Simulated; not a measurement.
# N_i (6-fold void) (+1) in a 72-atom cell of GaN (P6_3mc)

Aim: the structure, spin and electronic states of N_i (6-fold void) in GaN (P6_3mc) with charge +1. The model is a cell of 72 host atoms with 1 N put in.

Calculated with an electronic-structure code; plane-wave PAW DFT, r2SCAN and HSE06; relaxation and single points of a defect supercell at fixed charge in a uniform background.

**1. The structure**

The cell holds 73 atoms: 36 Ga and 37 N. Its edges and angles: a = 9.550 Å, b = 9.550 Å, c = 10.368 Å, α = 90.0°, β = 90.0°, γ = 120.0°. It derives from GaN (space group P6_3mc). Nearest the centre at fractional (0.721, 0.776, 0.344): N73 at 0.00 Å, N43 at 1.87 Å, Ga41 at 1.87 Å, N67 at 1.87 Å, Ga65 at 1.87 Å, Ga66 at 1.87 Å, N68 at 1.87 Å, N35 at 2.91 Å. The cell carries charge +1.

Coordinates:

```xyz
73
Lattice="9.5498 0.0000 0.0000 -4.7749 8.2704 0.0000 0.0000 0.0000 10.3677" Properties=species:S:1:pos:R:3 pbc="T T T"
Ga    1.5916    0.9189    2.5873
Ga    0.0000    1.8378    5.1792
N     1.5916    0.9189    4.5405
N     0.0000    1.8378    1.9486
Ga    1.5916    0.9189    7.7711
Ga    0.0000    1.8378   10.3630
N     1.5916    0.9189    9.7243
N     0.0000    1.8378    7.1324
Ga    0.0000    3.6757    2.5873
Ga   -1.5917    4.5947    5.1792
N     0.0000    3.6757    4.5405
N    -1.5917    4.5947    1.9486
Ga    0.0000    3.6757    7.7711
Ga   -1.5917    4.5947   10.3630
N     0.0000    3.6757    9.7243
N    -1.5917    4.5947    7.1324
Ga   -1.5917    6.4325    2.5873
Ga   -3.1833    7.3515    5.1792
N    -1.5917    6.4325    4.5405
N    -3.1833    7.3515    1.9486
Ga   -1.5917    6.4325    7.7711
Ga   -3.1833    7.3515   10.3630
N    -1.5917    6.4325    9.7243
N    -3.1833    7.3515    7.1324
Ga    4.7750    0.9189    2.5873
Ga    3.1832    1.8378    5.1792
N     4.7750    0.9189    4.5405
N     3.1832    1.8378    1.9486
Ga    4.7750    0.9189    7.7711
Ga    3.1832    1.8378   10.3630
N     4.7750    0.9189    9.7243
N     3.1832    1.8378    7.1324
Ga    3.1833    3.6757    2.5873
Ga    1.5916    4.5947    5.1792
N     3.1833    3.6757    4.5405
N     1.5916    4.5947    1.9486
Ga    3.1833    3.6757    7.7711
Ga    1.5916    4.5947   10.3630
N     3.1833    3.6757    9.7243
N     1.5916    4.5947    7.1324
Ga    1.5917    6.4325    2.5873
Ga    0.0000    7.3515    5.1792
N     1.5917    6.4325    4.5405
N     0.0000    7.3515    1.9486
Ga    1.5917    6.4325    7.7711
Ga    0.0000    7.3515   10.3630
N     1.5917    6.4325    9.7243
N     0.0000    7.3515    7.1324
Ga    7.9582    0.9189    2.5873
Ga    6.3666    1.8378    5.1792
N     7.9582    0.9189    4.5405
N     6.3666    1.8378    1.9486
Ga    7.9582    0.9189    7.7711
Ga    6.3666    1.8378   10.3630
N     7.9582    0.9189    9.7243
N     6.3666    1.8378    7.1324
Ga    6.3666    3.6757    2.5873
Ga    4.7749    4.5947    5.1792
N     6.3666    3.6757    4.5405
N     4.7749    4.5947    1.9486
Ga    6.3666    3.6757    7.7711
Ga    4.7749    4.5947   10.3630
N     6.3666    3.6757    9.7243
N     4.7749    4.5947    7.1324
Ga    4.7749    6.4325    2.5873
Ga    3.1833    7.3515    5.1792
N     4.7749    6.4325    4.5405
N     3.1833    7.3515    1.9486
Ga    4.7749    6.4325    7.7711
Ga    3.1833    7.3515   10.3630
N     4.7749    6.4325    9.7243
N     3.1833    7.3515    7.1324
N     3.1833    6.4138    3.5639
```

The host's dielectric constants go in as inputs: (5.83, 5.83, 6.02) for the electrons alone, (10.10, 10.10, 11.19) with the ions, computed on the host (DFPT, PBEsol).

The cell's shortest repeat is 9.5 Å.

**2. Relaxing the atoms, r2SCAN**

Each atom starts 0.05 Å or so off its site in a random direction: a symmetric start keeps its symmetry, and would miss off-centre moves and Jahn–Teller distortions. Forces are taken at one point at (¼, ¼, ¼). The cell holds 1 electron fewer than the neutral one, with a uniform background that keeps it neutral on the whole.

The input, qp1.relax/input.yaml:

```yaml
crystal:
  lattice:
    - [3.18327261, 0.0, 0.0]
    - [-1.5916363, 2.75679494, 0.0]
    - [0.0, 0.0, 5.18383173]
  atoms:
    - { symbol: Ga, position: [0.666667, 0.333333, 0.499106] }
    - { symbol: Ga, position: [0.333333, 0.666667, 0.999106] }
    - { symbol: "N", position: [0.666667, 0.333333, 0.875894] }
    - { symbol: "N", position: [0.333333, 0.666667, 0.375894] }
  supercell: [3, 3, 2]
  defects:
    - { interstitial: { symbol: "N", position: [0.72109, 0.775513, 0.34375] } }
total_charge: 1
basis:
  ecutwfc: 500
  xc_grid: 2
hamiltonian:
  xc: r2scan
  pseudopotentials: { kind: paw, paw: { folder: soft_1 } }
kpoints:
  mp_grid: { grid: [1, 1, 1], shift: [0.25, 0.25, 0.25] }
scf:
  occupations: { method: fixed }
  max_iter: 100
output:
  forces: true
  charged_corrections:
    epsilon: [5.83, 5.83, 6.02]
    static_epsilon: [10.1, 10.1, 11.19]
    defect_position: [0.72109, 0.775513, 0.34375]
relax:
  f_tol: 0.02
  max_steps: 60
  random_displacement: { amplitude: 0.05, seed: 4265 }
checkpoint:
  write: "../qp1.relax.run"
  compress: false
  write_wavefunctions: true
  write_every: 100000
```

Run with:

```console
$ dft run input.yaml --threads 32 --pin off --max-ram 84787MiB --backend cuda --events-out ev --progress --plain --runs-dir out --max-vram 78GiB
```

Numbers of over 12 decimals in the logs are rounded to 6 here.

What it wrote:

```text
[... repeated set-up lines and file paths are left out, and long positions are rounded to six places ...]
Engine: dft, aarch64-unknown-linux-gnu
Pseudopotentials: kind: paw
Pseudopotential: Ga, paw, valence charge 13, recommended cutoff 500 eV (meta_gga), soft_1/Ga.paw
Pseudopotential: N, paw, valence charge 5, recommended cutoff 500 eV (meta_gga), soft_1/N.paw
Functional definition: r2SCAN
  parameter k0 = 0.174
  parameter k1 = 0.065
  parameter a1 = 4.9479
  exchange = r2scan_x(k0 = k0, k1 = k1, a1 = a1)
  correlation = r2scan_c
[...]
Crystal: 73 atoms, lattice volume = 818.845 Å³
Basis set: ecut = 500 eV, 20899 PW (Γ), exchange–correlation on 144×144×160 points (8 copies of the dense FFT grid, shifted against one another)
Bands: 399, of which v1, the nominal top of the filled ones, is band 326 counted from 1 (325 counted from 0)
Symmetry: 1 space group operations
k-points: 1
Non-local potential: Ga, projectors of the file, l = 0: 2, l = 1: 2, l = 2: 3, l = 3: 1
Non-local potential: N, projectors of the file, l = 0: 2, l = 1: 2, l = 2: 1
PAW form: soft (Blöchl's): semilocal exchange-correlation on the pseudo side does not see the compensation charge
PAW frozen core: Ga, regenerated for the run's functional (the file was generated under x = pbe(κ = 0.804, μ = 0.219515), c = pbe(β = 0.066725))
PAW frozen core: N, regenerated for the run's functional (the file was generated under x = pbe(κ = 0.804, μ = 0.219515), c = pbe(β = 0.066725))
PAW one-centre angular grid: Ga, 590 points (default); XC on 160 Gauss nodes
PAW one-centre angular grid: N, 302 points (default); XC on 160 Gauss nodes
Initial density: superposition of atomic densities (chi_scale 0.1, normalization cell, long waves kept (reshape's long-wave potential 0.27 eV rms))
Initial wavefunctions: pseudopotential atomic-orbital guess
[...]
Functional: x = r2scan, c = r2scan; τ floored in thin density (d = 2e-4 eV/Å³)
SCF iter   1: F=—  HF=-150756.635853 eV  |Δ(HF+E_count)|=         —  Δρ=1.22e-1  dr2=9.90e1  dr2_τ=1.02e1  Hψ=1059
preconditioner: auto → Resta (q_TF=auto, 2.627 Å⁻¹)  ε∞=4.4  [insulator: Δε(μ)=1.770 eV  Ē_g=17.952 eV  n_scr=236 (ndim 8)  ℏωp=33.1 eV  f_vac=0.000  ε∞_Penn≈4.4]
SCF iter   2: F=—  HF=-150735.459899 eV  |Δ(HF+E_count)|=    2.12e1  Δρ=5.41e-2  dr2=1.36e1  dr2_τ=1.55e0  Hψ=767
[...]
SCF iter  10: F=-150736.043954 eV  HF=-150736.043957 eV  |Δ(HF+E_count)|=   1.62e-6  Δρ=2.36e-5  dr2=3.79e-6  dr2_τ=6.36e-7  Hψ=1237
SCF 1 converged in 10 iterations: F = -150736.043954 eV  dr2 = 3.79e-6
  greatest PAW one-centre occupation: 0.995 electrons in one spin orbital (limit 2), on the Ga atom at site 65 (counted from 0), in its partial waves of l = 2
relax step   1: F+E_penalty+E_count = -150736.04395359 eV  Δ(F+E_penalty+E_count) = +0.000e0 eV  max|allowed force component| = 4.473e0 eV/Å  Δτ_max = 0.0000 Å  (10 SCF iters, dr2 threshold 1.00e-5 eV, accepted)
[... the SCF cycles and remarks between the steps are left out from here to the last step ...]
relax step   2: F+E_penalty+E_count = -150738.45969701 eV  Δ(F+E_penalty+E_count) = -2.416e0 eV  max|allowed force component| = 2.235e0 eV/Å  Δτ_max = 0.0893 Å  (7 SCF iters, dr2 threshold 1.00e-4 eV, accepted)
relax step   3: F+E_penalty+E_count = -150739.48034559 eV  Δ(F+E_penalty+E_count) = -1.021e0 eV  max|allowed force component| = 6.044e-1 eV/Å  Δτ_max = 0.2000 Å  (7 SCF iters, dr2 threshold 1.00e-4 eV, accepted)
relax step   4: F+E_penalty+E_count = -150739.72990881 eV  Δ(F+E_penalty+E_count) = -2.496e-1 eV  max|allowed force component| = 1.198e0 eV/Å  Δτ_max = 0.1056 Å  (7 SCF iters, dr2 threshold 2.67e-5 eV, accepted)
relax step   5: F+E_penalty+E_count = -150740.05798477 eV  Δ(F+E_penalty+E_count) = -3.281e-1 eV  max|allowed force component| = 1.269e0 eV/Å  Δτ_max = 0.1950 Å  (7 SCF iters, dr2 threshold 1.00e-4 eV, accepted)
relax step   6: F+E_penalty+E_count = -150740.31251711 eV  Δ(F+E_penalty+E_count) = -2.545e-1 eV  max|allowed force component| = 2.337e0 eV/Å  Δτ_max = 0.1904 Å  (6 SCF iters, dr2 threshold 1.00e-4 eV, accepted)
relax step   7: F+E_penalty+E_count = -150741.05083693 eV  Δ(F+E_penalty+E_count) = -7.383e-1 eV  max|allowed force component| = 1.626e0 eV/Å  Δτ_max = 0.2000 Å  (6 SCF iters, dr2 threshold 1.00e-4 eV, accepted)
relax step   8: F+E_penalty+E_count = -150741.47465691 eV  Δ(F+E_penalty+E_count) = -4.238e-1 eV  max|allowed force component| = 2.010e0 eV/Å  Δτ_max = 0.1957 Å  (6 SCF iters, dr2 threshold 1.00e-4 eV, accepted)
relax step   9: F+E_penalty+E_count = -150741.78439837 eV  Δ(F+E_penalty+E_count) = -3.097e-1 eV  max|allowed force component| = 3.364e-1 eV/Å  Δτ_max = 0.1577 Å  (8 SCF iters, dr2 threshold 1.00e-4 eV, accepted)
relax step  10: F+E_penalty+E_count = -150741.62037141 eV  Δ(F+E_penalty+E_count) = +1.640e-1 eV  max|allowed force component| = 2.002e0 eV/Å  Δτ_max = 0.2000 Å  (8 SCF iters, dr2 threshold 7.07e-6 eV, rejected (line search))
relax step  11: F+E_penalty+E_count = -150741.90006405 eV  Δ(F+E_penalty+E_count) = -1.157e-1 eV  max|allowed force component| = 4.219e-1 eV/Å  Δτ_max = 0.0825 Å  (10 SCF iters, accepted)
relax step  12: F+E_penalty+E_count = -150741.95924238 eV  Δ(F+E_penalty+E_count) = -5.918e-2 eV  max|allowed force component| = 9.701e-1 eV/Å  Δτ_max = 0.0975 Å  (7 SCF iters, dr2 threshold 1.11e-5 eV, accepted)
relax step  13: F+E_penalty+E_count = -150742.01869444 eV  Δ(F+E_penalty+E_count) = -5.945e-2 eV  max|allowed force component| = 7.529e-1 eV/Å  Δτ_max = 0.0655 Å  (6 SCF iters, dr2 threshold 1.00e-4 eV, accepted)
relax step  14: F+E_penalty+E_count = -150742.09280120 eV  Δ(F+E_penalty+E_count) = -7.411e-2 eV  max|allowed force component| = 8.736e-1 eV/Å  Δτ_max = 0.1945 Å  (7 SCF iters, dr2 threshold 1.00e-4 eV, accepted)
relax step  15: F+E_penalty+E_count = -150742.07731138 eV  Δ(F+E_penalty+E_count) = +1.549e-2 eV  max|allowed force component| = 6.129e-1 eV/Å  Δτ_max = 0.1727 Å  (7 SCF iters, dr2 threshold 1.00e-4 eV, rejected (line search))
relax step  16: F+E_penalty+E_count = -150742.11559769 eV  Δ(F+E_penalty+E_count) = -2.280e-2 eV  max|allowed force component| = 2.480e-1 eV/Å  Δτ_max = 0.0864 Å  (10 SCF iters, accepted)
relax step  17: F+E_penalty+E_count = -150742.13970583 eV  Δ(F+E_penalty+E_count) = -2.411e-2 eV  max|allowed force component| = 1.041e-1 eV/Å  Δτ_max = 0.0381 Å  (7 SCF iters, dr2 threshold 4.96e-6 eV, accepted)
relax step  18: F+E_penalty+E_count = -150742.14296986 eV  Δ(F+E_penalty+E_count) = -3.264e-3 eV  max|allowed force component| = 5.474e-2 eV/Å  Δτ_max = 0.0160 Å  (6 SCF iters, dr2 threshold 8.74e-7 eV, accepted)
relax step  19: F+E_penalty+E_count = -150742.14396273 eV  Δ(F+E_penalty+E_count) = -9.929e-4 eV  max|allowed force component| = 1.647e-2 eV/Å  Δτ_max = 0.0165 Å  (6 SCF iters, dr2 threshold 5.28e-7 eV, accepted)
[...]
iter 1 solved again at ethr=5.65e-11 eV; its pass at ethr=3.10e-3 eV (dr2=3.69e-7 eV) is discarded
[...]
SCF iter   3: F=-150742.143963 eV  HF=-150742.143963 eV  |Δ(HF+E_count)|=   1.21e-8  Δρ=2.80e-6  dr2=5.14e-8  dr2_τ=4.20e-9  Hψ=1275
SCF 20 converged in 3 iterations: F = -150742.143963 eV  dr2 = 5.14e-8
relax step  20: F+E_penalty+E_count = -150742.14396288 eV  Δ(F+E_penalty+E_count) = -1.565e-7 eV  max|allowed force component| = 1.646e-2 eV/Å  Δτ_max = 0.0000 Å  (3 SCF iters, accepted)
[...]
NSCF: frozen V_eff on 1 k-points
the band table was solved once a step of the walk had ended and its energy, with any forces and stress, was formed, with the checks that follow a solve (1897 applications of the Hamiltonian). They found nothing against the state; [...]
[...]
iter 1 solved again at ethr=7.88e-12 eV; its pass at ethr=3.10e-3 eV (dr2=5.14e-8 eV) is discarded
SCF iter   1: F=—  HF=-150742.143963 eV  |Δ(HF+E_count)|=         —  Δρ=2.80e-6  dr2=5.14e-8  dr2_τ=4.20e-9  Hψ=1433
[...]
SCF iter   2: F=-150742.143963 eV  HF=-150742.143963 eV  |Δ(HF+E_count)|=   9.58e-9  Δρ=1.66e-6  dr2=2.10e-8  dr2_τ=2.37e-9  Hψ=1057
SCF 21 converged in 2 iterations: F = -150742.143963 eV  dr2 = 2.10e-8
[...]
NSCF: frozen V_eff on 1 k-points
the band table was solved once a step of the walk had ended and its energy, with any forces and stress, was formed, with the checks that follow a solve (1422 applications of the Hamiltonian). They found nothing against the state; [...]
SCF converged after 2 iterations
Free energy (F): -150742.143963 eV
Harris-Foulkes:  -150742.143963 eV  (|F-HF|=1.05e-9)
Internal energy: -150742.143963 eV  (E = F + TS)
E sigma→0 (E₀):  -150742.143963 eV
Fermi energy:    10.480392 eV
--- Per-component energies (eV) ---
  E_band       = -494.435923
  E_kinetic    = 8786.698479
  E_local      = -51071.481608  (includes V_loc(G=0)·N_el)
  E_nonlocal   = -1873.349332
  E_hartree    = 32397.847112
  E_xc         = -4223.933759
  E_vxc        = -5116.117261  (∫ρ·V_xc dr)
  E_paw        = -77219.835342  (= ΣΔE_a)
  E_vpaw       = -16295.162434  (= ΣTr[D̂ρ^β])
  E_aug_tail   = 0.000883  (compensation charges beyond the density's cutoff)
  E_vtau       = 279.280376  (kinetic-family band-sum trace: ∫τ·v_τ [+ j·A + Jᵃ·Aᵃ] dr)
  E_ewald      = -57513.486148
  E_core_change = -24.604250  (= ΣΔE_core)
  E_smearing   = -0.000000  (= −TS)
  E_closure    = 0.000000  (closes the sum)
  E_deformation_potential = 18.227233  (in the stress; not in F)
  Σ components = -150742.143963   (vs F -150742.143963, Δ=0.00e0)
--- Forces (eV/Å), atoms counted from 1 ---
  atom   1  Ga     0.00077555    -0.00520138    -0.00090878
  atom   2  Ga    -0.00014311    -0.00190519    -0.00148112
  [... 4 atoms left out ...]
  [... 67 more lines of this table ...]
  max |Σ_I F_I| component: 1.35e-3 eV/Å
--- Charged-cell corrections in eV (Makov–Payne, q = +1.000 e, ε = [10.100, 10.100, 11.190]) ---
  F (periodic)     = -150742.143963  (uncorrected; the corrections below are reported, never added to it)
  E_corr1          = +0.209877  (monopole, q²α_M/2ε̄L, of the cell on which ε is isotropic)
  F Makov-Payne    = -150741.934086  (F + E_corr1; no measured alignment; for a localised charge, not one spread in a band: unchecked)
  no potential alignment in this run, which stands beside a crystal: run the host's input off dft write-host-input, and read the two finished runs by dft place-levels (neither reads a slab, a wire or a sheet, whose cell leaves a vacuum)
--- Band table (eV) ---
  k-point 0: bands = ["-12.1363", "-7.0703", "-6.8937", "-6.8614", "-6.7670", "-6.6328", "-6.6103", "-6.5145", "-6.4814", "-6.4463", [... rest cut ...]
--- Relaxed structure (20 steps of the walk, 18 accepted, 0 SCFs on fresh bases) ---
  F+E_penalty+E_count = -150742.14396288 eV   max|allowed force component| = 1.646e-2 eV/Å
  atoms:
    - { symbol: Ga, position: [0.216081, 0.106250, 0.252239] }
    - { symbol: Ga, position: [0.108635, 0.219999, 0.500953] }
    [... 4 atoms left out ...]
  [... 67 more lines of this table ...]
```

It took 16 s on 1 × NVIDIA GB200 with 32 threads of Arm Neoverse V2, shared host; peak memory 1.8 GiB.

The steps of the relaxation:

```
step  energy less that of the first step (eV)  largest force component (eV/Å)
   1                                   0.0000                          4.4725
   2                                  -2.4157                          2.2354
   3                                  -3.4364                          0.6044
   4                                  -3.6860                          1.1982
   5                                  -4.0140                          1.2695
   6                                  -4.2686                          2.3366
   7                                  -5.0069                          1.6260
   8                                  -5.4307                          2.0099
   9                                  -5.7404                          0.3364
  10                                  -5.5764                          2.0017
  11                                  -5.8561                          0.4219
  12                                  -5.9153                          0.9701
  13                                  -5.9747                          0.7529
  14                                  -6.0488                          0.8736
  15                                  -6.0334                          0.6129
  16                                  -6.0716                          0.2480
  17                                  -6.0958                          0.1041
  18                                  -6.0990                          0.0547
  19                                  -6.1000                          0.0165
  20                                  -6.1000                          0.0165
```

Relaxation steps 10, 15 were tried and not accepted.

The atoms that moved most (Å, from the sites as typed, ahead of the random displacement, the mean shift of all atoms taken out):

```
atom      dx      dy      dz  length
 N73   0.016   0.408  -1.234   1.300
 N68   0.090   0.490  -0.361   0.615
Ga65   0.204  -0.247   0.087   0.332
Ga70   0.103   0.077  -0.304   0.330
Ga41  -0.189  -0.130   0.230   0.325
Ga49  -0.076   0.254   0.050   0.270
 N43  -0.072  -0.048   0.163   0.185
 N60   0.024  -0.133  -0.007   0.135
```

The largest force component ends at 0.0165 eV/Å, within the tolerance of 0.02 eV/Å. The energy fell by 6.10 eV, counted from the randomly displaced start.

Neighbours of N73 at the end:

```
atom  distance (Å)
 N68         1.263
Ga65         1.920
Ga41         1.933
Ga49         2.641
Ga70         2.709
 N36         2.786
 N67         2.789
 N60         2.877
Ga66         2.886
```

Among the atoms that came to bonding distance: N68–N73 1.26 Å (from 1.87).

(Part 1 of 2 ends here.)

[Logs are printed without paths, hosts, clocks, repeated set-up lines and the standing remarks that a program may print on its own settings, such as how far it seeks lower states.]

[Hosts, paths, dates, database ids (printed as entryN), source tags and the programs' standing remarks are cut or masked in the printed files.]

[A defect's name tells the site on which it was built; relaxed atoms can leave that site.]

[For some hosts the program warned that the k-mesh of the response run may be too coarse for force constants and the static dielectric constant; such warnings are not shown here.]
